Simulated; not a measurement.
**Sc (P6_3/mmc): phonon-mediated transition temperature**

What Tc do the phonons of Sc (P6_3/mmc) give, and how does it depend on μ*? The cell shown first is a relaxed one, from steps not shown here.

Calculated with an electronic-structure code; DFT PBE, scalar-relativistic, plane waves, PseudoDojo norm-conserving pseudopotentials, in the first sound run; inputs show where later runs differ.

## 1. The cell after earlier relaxation steps

Symmetry: P6_3/mmc, No. 194, hexagonal system. The conventional cell has a = 3.320 Å, b = 3.320 Å, c = 5.162 Å, α = 90.00°, β = 90.00°, γ = 120.00°. Nearest to Sc lie 12 Sc at 3.21 to 3.32 Å.

Coordinates:

```cif
data_structure
_symmetry_space_group_name_H-M 'P6_3/mmc'
_symmetry_Int_Tables_number 194
_cell_length_a 3.3198
_cell_length_b 3.3198
_cell_length_c 5.1617
_cell_angle_alpha 90.000
_cell_angle_beta 90.000
_cell_angle_gamma 120.000
_cell_volume 49.27
loop_
_atom_site_label
_atom_site_type_symbol
_atom_site_symmetry_multiplicity
_atom_site_Wyckoff_symbol
_atom_site_fract_x
_atom_site_fract_y
_atom_site_fract_z
_atom_site_occupancy
Sc1 Sc 2 c 0.33333 0.66667 0.25000 1
```

## 2. Electron–phonon run: PseudoDojo files

The run that gives the couplings also evaluates McMillan's and Allen and Dynes's formulas and, where asked, the Eliashberg equations, over a range of μ*.

File input.yaml:

```yaml
crystal:
  lattice:
    - [3.3197886554, 0.0, 0.0]
    - [-1.6598943277, 2.8750213108, 0.0]
    - [0.0, 0.0, 5.1617325148]
  atoms:
    - { symbol: Sc, position: [0.3333333333, 0.6666666667, 0.25] }
    - { symbol: Sc, position: [0.6666666667, 0.3333333333, 0.75] }
kpoints:
  mp_grid: { grid: [9, 9, 4] }
hamiltonian:
  xc: pbe
  pseudopotentials: { kind: nc, accuracy: standard }
scf:
  occupations: { method: methfessel_paxton, width: 0.2 }
output:
  eigenvalues: true
phonons:
  method: dfpt
  qmesh: [3, 3, 1]
  temperatures: { t_max: 1000, t_step: 50 }
  qpath:
    path:
      - [[0.0, 0.0, 0.0], [0.5, 0.0, 0.0], [0.33333333, 0.33333333, 0.0], [0.0, 0.0, 0.0], [0.0, 0.0, 0.5], [0.5, 0.0, 0.5], [0.33333333, 0.33333333, 0.5], [0.0, 0.0, 0.5]]
      - [[0.5, 0.0, 0.5], [0.5, 0.0, 0.0]]
      - [[0.33333333, 0.33333333, 0.5], [0.33333333, 0.33333333, 0.0]]
    npoints: 10
  electrical_resistivity:
    mesh: [12, 12, 8]
    temperatures: [20.0, 50.0, 80.0, 100.0, 150.0, 200.0, 273.0, 300.0, 400.0, 500.0, 600.0, 800.0]
  superconductivity: { mesh: [12, 12, 8], eliashberg_equations: false }
```

Run with:

```
> dft run input.yaml --threads 4 --pin off --max-ram 10240MiB --backend cpu --events-out ev --progress --plain --runs-dir out
```

Numbers of over 12 decimals in the logs are rounded to 6 here.

The program printed:

```text
Engine: dft, aarch64-unknown-linux-gnu
Pseudopotentials: kind: nc
Pseudopotential: Sc, nc, valence charge 11, recommended cutoff 1061.244064 eV (normal), Sc.nc.paw (PseudoDojo's, or run here from an input of PseudoDojo's; its table is named by hamiltonian.pseudopotentials.accuracy)
Functional definition: PBE
  parameter kappa = 0.804
  parameter beta = 0.066725
  exchange = pbe_x(kappa = kappa, mu = beta*pi^2/3)
  correlation = pbe_c(beta = beta)
Crystal: 2 atoms, lattice volume = 49.266 Å³
Basis set: ecut = 1061.244064 eV, 3885 PW (Γ), exchange–correlation on 72×72×120 points (8 copies of the dense FFT grid, shifted against one another)
Bands: 15, of which v1, the nominal top of the filled ones, is band 11 counted from 1 (10 counted from 0)
Symmetry: 24 space group operations
k-points: 36 of 324
Non-local potential: Sc, projectors of the file, l = 0: 2, l = 1: 2, l = 2: 2
Initial density: superposition of atomic densities (chi_scale 0.1, normalization cell)
Initial wavefunctions: pseudopotential atomic-orbital guess
Functional: x = pbe(κ = 0.804, μ = 0.219515), c = pbe(β = 0.066725)
SCF iter   1: F=—  HF=-2633.870005 eV  |F-HF|=—  |Δ(HF+E_count)|=         —  Δρ=2.22e-2  dr2=3.21e-1  ethr=3.10e-3  ⟨swp⟩=2.7  Hψ=1992  notcnv=0
preconditioner: auto → none  [metal: Δε(μ)=0.026 eV  Ē_g=2.658 eV  σ=0.200 eV  W_gap=0.11  n_scr=8 (ndim 8)  ℏωp=13.0 eV  f_vac=0.000  D(μ)=3.41/eV (n_scr^D=34)  sad-step TF]
SCF iter   2: F=—  HF=-2633.795418 eV  |F-HF|=—  |Δ(HF+E_count)|=   7.46e-2  S|Δr|=    0.00e0  Δρ=1.14e-2  dr2=8.75e-2  ethr=1.46e-3  ⟨swp⟩=2.3  Hψ=960  notcnv=0  defer=1
SCF iter   3: F=—  HF=-2633.777129 eV  |F-HF|=—  |Δ(HF+E_count)|=   1.83e-2  S|Δr|=    0.00e0  Δρ=1.74e-3  dr2=1.21e-3  ethr=3.98e-4  ⟨swp⟩=2.6  Hψ=839  notcnv=0  defer=1
SCF iter   4: F=—  HF=-2633.777123 eV  |F-HF|=—  |Δ(HF+E_count)|=   5.53e-6  S|Δr|=    0.00e0  Δρ=2.46e-4  dr2=8.43e-6  ethr=5.49e-6  ⟨swp⟩=2.5  Hψ=1001  notcnv=0  defer=1
SCF iter   5: F=—  HF=-2633.777133 eV  |F-HF|=—  |Δ(HF+E_count)|=   9.23e-6  S|Δr|=    0.00e0  Δρ=1.93e-5  dr2=1.93e-7  ethr=3.83e-8  ⟨swp⟩=2.4  Hψ=859  notcnv=0  defer=1
SCF iter   6: F=—  HF=-2633.777201 eV  |F-HF|=—  |Δ(HF+E_count)|=   6.88e-5  S|Δr|=    0.00e0  Δρ=2.51e-6  dr2=1.43e-9  ethr=8.76e-10  ⟨swp⟩=2.4  Hψ=950  notcnv=0  defer=1
SCF iter   7: F=—  HF=-2633.777201 eV  |F-HF|=—  |Δ(HF+E_count)|=  6.96e-10  S|Δr|=    0.00e0  Δρ=4.88e-7  dr2=8.82e-11  ethr=6.48e-12  ⟨swp⟩=2.4  Hψ=972  notcnv=0  defer=1
SCF iter   8: F=-2633.777201 eV  HF=-2633.777201 eV  |F-HF|=1.36e-12  |Δ(HF+E_count)|=  2.14e-11  S|Δr|=    0.00e0  Δρ=5.18e-8  dr2=9.17e-13  ethr=1.00e-12  ⟨swp⟩=7.3  Hψ=3274  notcnv=0
SCF 1 converged in 8 iterations: F = -2633.777201 eV  dr2 = 9.17e-13
NSCF: frozen V_eff on 36 k-points
NSCF: frozen V_eff on 75 k-points
DFPT response loops at q = (0, 0, 0) (fractional): preconditioner auto → Kerker (q_TF=auto, 2.385 Å⁻¹) (partly filled bands, converged f_vac=0.000); β = 1.00, the filter's whole step (`scf.mixing.beta` (0.50) is not read by the response loops under this deck's `scf.mixing.preconditioner`; to damp them name `kerker` or `kerker_dos`, under which they read `scf.mixing.beta`, and type it under 1.00, their step now; both keys bind the ground state too); Broyden in place of MSR1
NSCF: frozen V_eff on 270 k-points
DFPT response loops at q = (0, 0.333333, 0) (fractional): mixed as the last ones told, above
NSCF: frozen V_eff on 270 k-points
DFPT response loops at q = (0.333333, 0.333333, 0) (fractional): mixed as the last ones told, above
SCF iter   1: F=—  HF=-2633.870005 eV  |F-HF|=—  |Δ(HF+E_count)|=         —  Δρ=2.22e-2  dr2=3.21e-1  ethr=3.10e-3  ⟨swp⟩=2.7  Hψ=1992  notcnv=0
SCF iter   2: F=—  HF=-2633.795418 eV  |F-HF|=—  |Δ(HF+E_count)|=   7.46e-2  S|Δr|=    0.00e0  Δρ=1.14e-2  dr2=8.75e-2  ethr=1.46e-3  ⟨swp⟩=2.3  Hψ=960  notcnv=0  defer=1
SCF iter   3: F=—  HF=-2633.777129 eV  |F-HF|=—  |Δ(HF+E_count)|=   1.83e-2  S|Δr|=    0.00e0  Δρ=1.74e-3  dr2=1.21e-3  ethr=3.98e-4  ⟨swp⟩=2.6  Hψ=839  notcnv=0  defer=1
SCF iter   4: F=—  HF=-2633.777123 eV  |F-HF|=—  |Δ(HF+E_count)|=   5.53e-6  S|Δr|=    0.00e0  Δρ=2.46e-4  dr2=8.43e-6  ethr=5.49e-6  ⟨swp⟩=2.5  Hψ=1001  notcnv=0  defer=1
SCF iter   5: F=—  HF=-2633.777133 eV  |F-HF|=—  |Δ(HF+E_count)|=   9.23e-6  S|Δr|=    0.00e0  Δρ=1.93e-5  dr2=1.93e-7  ethr=3.83e-8  ⟨swp⟩=2.4  Hψ=859  notcnv=0  defer=1
SCF iter   6: F=—  HF=-2633.777201 eV  |F-HF|=—  |Δ(HF+E_count)|=   6.88e-5  S|Δr|=    0.00e0  Δρ=2.51e-6  dr2=1.43e-9  ethr=8.76e-10  ⟨swp⟩=2.4  Hψ=950  notcnv=0  defer=1
SCF iter   7: F=—  HF=-2633.777201 eV  |F-HF|=—  |Δ(HF+E_count)|=  6.96e-10  S|Δr|=    0.00e0  Δρ=4.88e-7  dr2=8.82e-11  ethr=6.48e-12  ⟨swp⟩=2.4  Hψ=972  notcnv=0  defer=1
SCF iter   8: F=-2633.777201 eV  HF=-2633.777201 eV  |F-HF|=9.09e-13  |Δ(HF+E_count)|=  2.14e-11  S|Δr|=    0.00e0  Δρ=5.21e-8  dr2=9.14e-13  ethr=1.00e-12  ⟨swp⟩=3.0  Hψ=1476  notcnv=0
SCF 2 converged in 8 iterations: F = -2633.777201 eV  dr2 = 9.14e-13
NSCF: frozen V_eff on 95 k-points
SCF converged after 8 iterations
Stability not checked: this state was not tested for a lower state beside it, because cold or Methfessel-Paxton smearing, or corrected tetrahedra, fill the levels in a way that the test cannot read (fill_not_monotonic; see scf.lower_state_search)
Free energy (F): -2633.777201 eV
Harris-Foulkes:  -2633.777201 eV  (|F-HF|=1.36e-12)
Internal energy: -2633.782552 eV  (E = F + TS)
E sigma→0 (E₀):  -2633.778539 eV
Entropy (-TS):   0.005351 eV (2.675 meV/atom)
Fermi energy:    9.246128 eV
--- Per-component energies (eV) ---
  E_band       = -337.728005
  E_kinetic    = 966.215133
  E_local      = -2132.956805  (includes V_loc(G=0)·N_el)
  E_nonlocal   = 128.832844
  E_hartree    = 573.258052
  E_xc         = -440.220248
  E_vxc        = -446.335240  (∫ρ·V_xc dr)
  E_ewald      = -1728.911528
  E_smearing   = 0.005351  (= −TS)
  E_closure    = 0.000000  (closes the sum)
  Σ components = -2633.777201   (vs F -2633.777201, Δ=0.00e0)
--- Band table (eV; the first three rows and the last of 36) ---
  k-point 0: bands = [... 7 lower, -18.5535, 4.1283, 7.6236, 9.8759, 10.8420, 10.8420, 11.1190, 11.2941]
  k-point 1: bands = [... 7 lower, -18.6013, 4.5456, 7.0281, 9.8256, 10.7078, 10.7078, 10.8466, 11.0682]
  k-point 2: bands = [... 7 lower, -18.6251, 5.6732, 5.6732, 10.2401, 10.2401, 10.7556, 10.7556, 10.7556]
  k-point 35: bands = [... 7 lower, -18.6300, 8.8441, 8.8441, 9.1255, 9.1255, 9.5134, 9.5134, 11.6480]
--- Phonons (Γ-DFPT): 2 representative perturbations + reference (Σ response iterations 8) ---
  ASR residual: 6.114e-5 → 0.000e0 eV/Å²; symmetrization residual: 5.684e-14 eV/Å²
[...]
sum rule: each row above includes the acoustic sum rule's correction from the zone centre's row sums; it moved no ω² by more than (0.61 cm⁻¹)²
  mesh force constants: q→R imaginary residual 0.00e0; ASR residual 6.114e-5 → 0.000e0 eV/Å²; symmetrization residual 3.553e-15 eV/Å²
  interpolated dispersion: 93 rows × 6 modes
  density of states and harmonic sums: on the 21×21×12 q-mesh, interpolated from the force constants of a 3×3×1 supercell (no non-analytic term)
  largest difference from the sums on the solved wave vectors: F 5.49e-2 eV, S 8.36e-5 and C_V 2.87e-5 eV/K
  zero-point energy: 0.063004 eV/cell   skipped modes (ω ≤ 0): 3   left out of the sums: 9.45e-5 of the cell's modes: C_V's classical limit lies that fraction below 3 k_B per atom; for a crystal, a wire or a layer, F and S can be off by more, and a phonons.interpolated_qmesh denser along its periods is the remedy for the sampling
--- Electrical resistivity: potentials and phonons of a 3×3×1 supercell ---
  scattering by harmonic phonons alone, with no dipole-dipole term; scattering by other electrons, impurities, surfaces and spin disorder is left out, and so is spin–orbit coupling
  the resistivity is that of a variational response, whose dependence on the energy is improved iteratively
  at the Fermi level of each mesh (of a tensor a third of its trace):
           mesh   spin    states/(eV spin)  plasma energy (eV)         λ      λ_tr    ħω_log (meV)
        12×12×8                     1.9861              3.6969    0.4404    0.4913          19.959
          6×6×4                     1.6381              3.1117    0.3713    0.4380          20.345
  resistivity on the deck's mesh, µΩ·cm:
     T (K)       trace/3  mesh converged            xx            yy            zz    lowest order   relaxation time
     20.00     9.6561e-3              no     1.1561e-2     1.1561e-2     5.8464e-3       1.8432e-2         2.1572e-2
     50.00      1.0685e0              no      1.3324e0      1.3324e0     5.4046e-1        1.7023e0          1.2371e0
     80.00      5.3348e0              no      6.6567e0      6.6567e0      2.6909e0        6.7467e0          5.4633e0
    100.00      9.3085e0              no      1.1610e1      1.1610e1      4.7052e0        1.0818e1          9.1723e0
    150.00      1.9744e1              no      2.4613e1      2.4613e1      1.0006e1        2.1221e1          1.8773e1
    200.00      2.9688e1              no      3.6986e1      3.6986e1      1.5093e1        3.1367e1          2.7972e1
    273.00      4.3544e1              no      5.4168e1      5.4168e1      2.2296e1        4.5840e1          4.0862e1
    300.00      4.8560e1              no      6.0368e1      6.0368e1      2.4945e1        5.1140e1          4.5539e1
    400.00      6.6865e1              no      8.2885e1      8.2885e1      3.4825e1        7.0652e1          6.2610e1
    500.00      8.4865e1              no      1.0484e2      1.0484e2      4.4905e1        9.0018e1          7.9367e1
    600.00      1.0261e2              no      1.2630e2      1.2630e2      5.5220e1        1.0925e2          9.5819e1
    800.00      1.3734e2              no      1.6774e2      1.6774e2      7.6551e1        1.4729e2          1.2780e2
  mean free path at 20 K (of a tensor a third of its trace): 13676 nm by what each carries, 11571 by the Fermi surface alone
  mean free path at 50 K (of a tensor a third of its trace): 128 nm by what each carries, 107 by the Fermi surface alone
  mean free path at 80 K (of a tensor a third of its trace): 25.4 nm by what each carries, 21.4 by the Fermi surface alone
  mean free path at 100 K (of a tensor a third of its trace): 14.0 nm by what each carries, 12.3 by the Fermi surface alone
  mean free path at 150 K (of a tensor a third of its trace): 6.25 nm by what each carries, 5.78 by the Fermi surface alone
  mean free path at 200 K (of a tensor a third of its trace): 4.08 nm by what each carries, 3.84 by the Fermi surface alone
  mean free path at 273 K (of a tensor a third of its trace): 2.77 nm by what each carries, 2.62 by the Fermi surface alone
  mean free path at 300 K (of a tensor a third of its trace): 2.48 nm by what each carries, 2.35 by the Fermi surface alone
  mean free path at 400 K (of a tensor a third of its trace): 1.81 nm by what each carries, 1.70 by the Fermi surface alone
  mean free path at 500 K (of a tensor a third of its trace): 1.43 nm by what each carries, 1.34 by the Fermi surface alone
  mean free path at 600 K (of a tensor a third of its trace): 1.19 nm by what each carries, 1.10 by the Fermi surface alone
  mean free path at 800 K (of a tensor a third of its trace): 0.913 nm by what each carries, 0.820 by the Fermi surface alone
  the resistivity times a path that all electrons share, by the Fermi surface of the deck's mesh alone (a third of the trace): 1.165e-15 Ω·m²
  not converged in the mesh (λ; λ_tr; the resistivity at 20 K by 31.02 %; the resistivity at 50 K by 50.53 %; the resistivity at 80 K by 57.46 %; the resistivity at 100 K by 58.15 %; the resistivity at 150 K by 56.21 %; the resistivity at 200 K by 53.89 %; the resistivity at 273 K by 50.94 %; the resistivity at 300 K by 49.94 %; the resistivity at 400 K by 46.51 %; the resistivity at 500 K by 43.44 %; the resistivity [...]
  vibrations of 9 cells: unjudged by the run; compare a larger repeat
  the changes of the potential over all sites missed a rigid shift's by 0.00 % (the site terms' by 0.00 %)
  between the force constants' wavevectors the phonons are obtained by Fourier interpolation alone: along a vector of fewer than three repeats the shortest translation of the supercell is 5.162 Å, and under 8.037 Å the phonon self-energy is left out by default: enlarge phonons.supercell (under dfpt, phonons.qmesh)
--- Superconductivity: potentials and phonons of a 3×3×1 supercell ---
  pairing by harmonic phonons, in the closed forms alone; spin fluctuations are left out, and so is spin–orbit coupling
           mesh         λ    ħω_log (meV)  μ* declared at (meV)
        12×12×8    0.4404          19.959               21.114
          6×6×4    0.3713          20.345               21.310
  λ by the species' shares of the modes' patterns: Sc 0.4404
  transition temperature on the deck's mesh (K), isotropic and anisotropic, restricted to the Fermi surface (FSR) and over the full bandwidth (FBW), and the last with the density of states resolved in a narrower window:
        μ*   McMillan   Allen–Dynes      iso. FSR      iso. FBW    aniso. FSR    aniso. FBW  narrow window
      0.08      2.311         2.353             -             -             -             -              -
      0.10      1.613         1.639             -             -             -             -              -
      0.12      1.056         1.072             -             -             -             -              -
      0.13      0.830         0.842             -             -             -             -              -
      0.14      0.637         0.646             -             -             -             -              -
      0.16      0.344         0.349             -             -             -             -              -
      0.20      0.061         0.061             -             -             -             -              -
  not judged without the Eliashberg equations: between neighbouring meshes, the two finest first, λ moves by 15.69 %
  vibrations of 9 cells: unjudged by the run; compare a larger repeat
  the changes of the potential over all sites missed a rigid shift's by 0.00 % (the site terms' by 0.00 %)
  between the force constants' wavevectors the phonons are obtained by Fourier interpolation alone: along a vector of fewer than three repeats the shortest translation of the supercell is 5.162 Å, and under 8.037 Å the phonon self-energy is left out by default: enlarge phonons.supercell (under dfpt, phonons.qmesh)
```

Run time: 2.2 min. Hardware: 4 threads of Arm Neoverse V2, shared host; peak memory 1.5 GiB.

In the SCF lines HF is the Harris–Foulkes energy and dr2 the Hartree energy of the density residual, in eV; the loop may stop once dr2 is under the threshold and the program's other checks hold. Hψ counts applications of the Hamiltonian.

Numbers from this step:

```
volume per atom                                                                : 24.63 Å³
metallic on mesh                                                               : yes
gap on the k-mesh                                                              : 0 eV
zero point energy                                                              : 0.06300 eV/cell
share of imaginary modes in the plain interpolation between solved wavevectors : 0
highest frequency, solved or plainly interpolated                              : 231.2 cm⁻¹
Debye temperature (second moment)                                              : 322 K
resistivity at 300 K                                                           : 48.56 μΩ cm, mean of the axes
coupling constant λ                                                            : 0.4404
density of states at the Fermi level                                           : 1.986 states/eV a spin and cell
log mean phonon energy ħω_log                                                  : 19.96 meV
transport coupling constant λ_tr                                               : 0.4756, 0.4756, 0.5227 (xx, yy, zz)
Drude plasma energy                                                            : 2.96, 2.96, 4.845 eV (xx, yy, zz)
resistivity times mean free path                                               : 14.81, 14.81, 5.312 × 10⁻¹⁶ Ω m² (xx, yy, zz)
second-moment phonon energy ħω₂                                                : 21.11 meV
coupling λ by branch                                                           : 0.0739, 0.0893, 0.0669, 0.0798, 0.0654, 0.065 (branches by rank of frequency)
```

Transition temperatures:

```tsv
μ*	McMillan Tc (K)	Allen–Dynes Tc (K)
0.08	2.31	2.35
0.1	1.61	1.64
0.12	1.06	1.07
0.13	0.83	0.842
0.14	0.637	0.646
0.16	0.344	0.349
0.2	0.0608	0.0614
```

(Part 1 of 2 ends here.)

[Logs are printed without paths, hosts, clocks, repeated set-up lines and the standing remarks that a program may print on its own settings, such as how far it seeks lower states.]

[Hosts, paths, dates, database ids (printed as entryN), source tags and the programs' standing remarks are cut or masked in the printed files.]
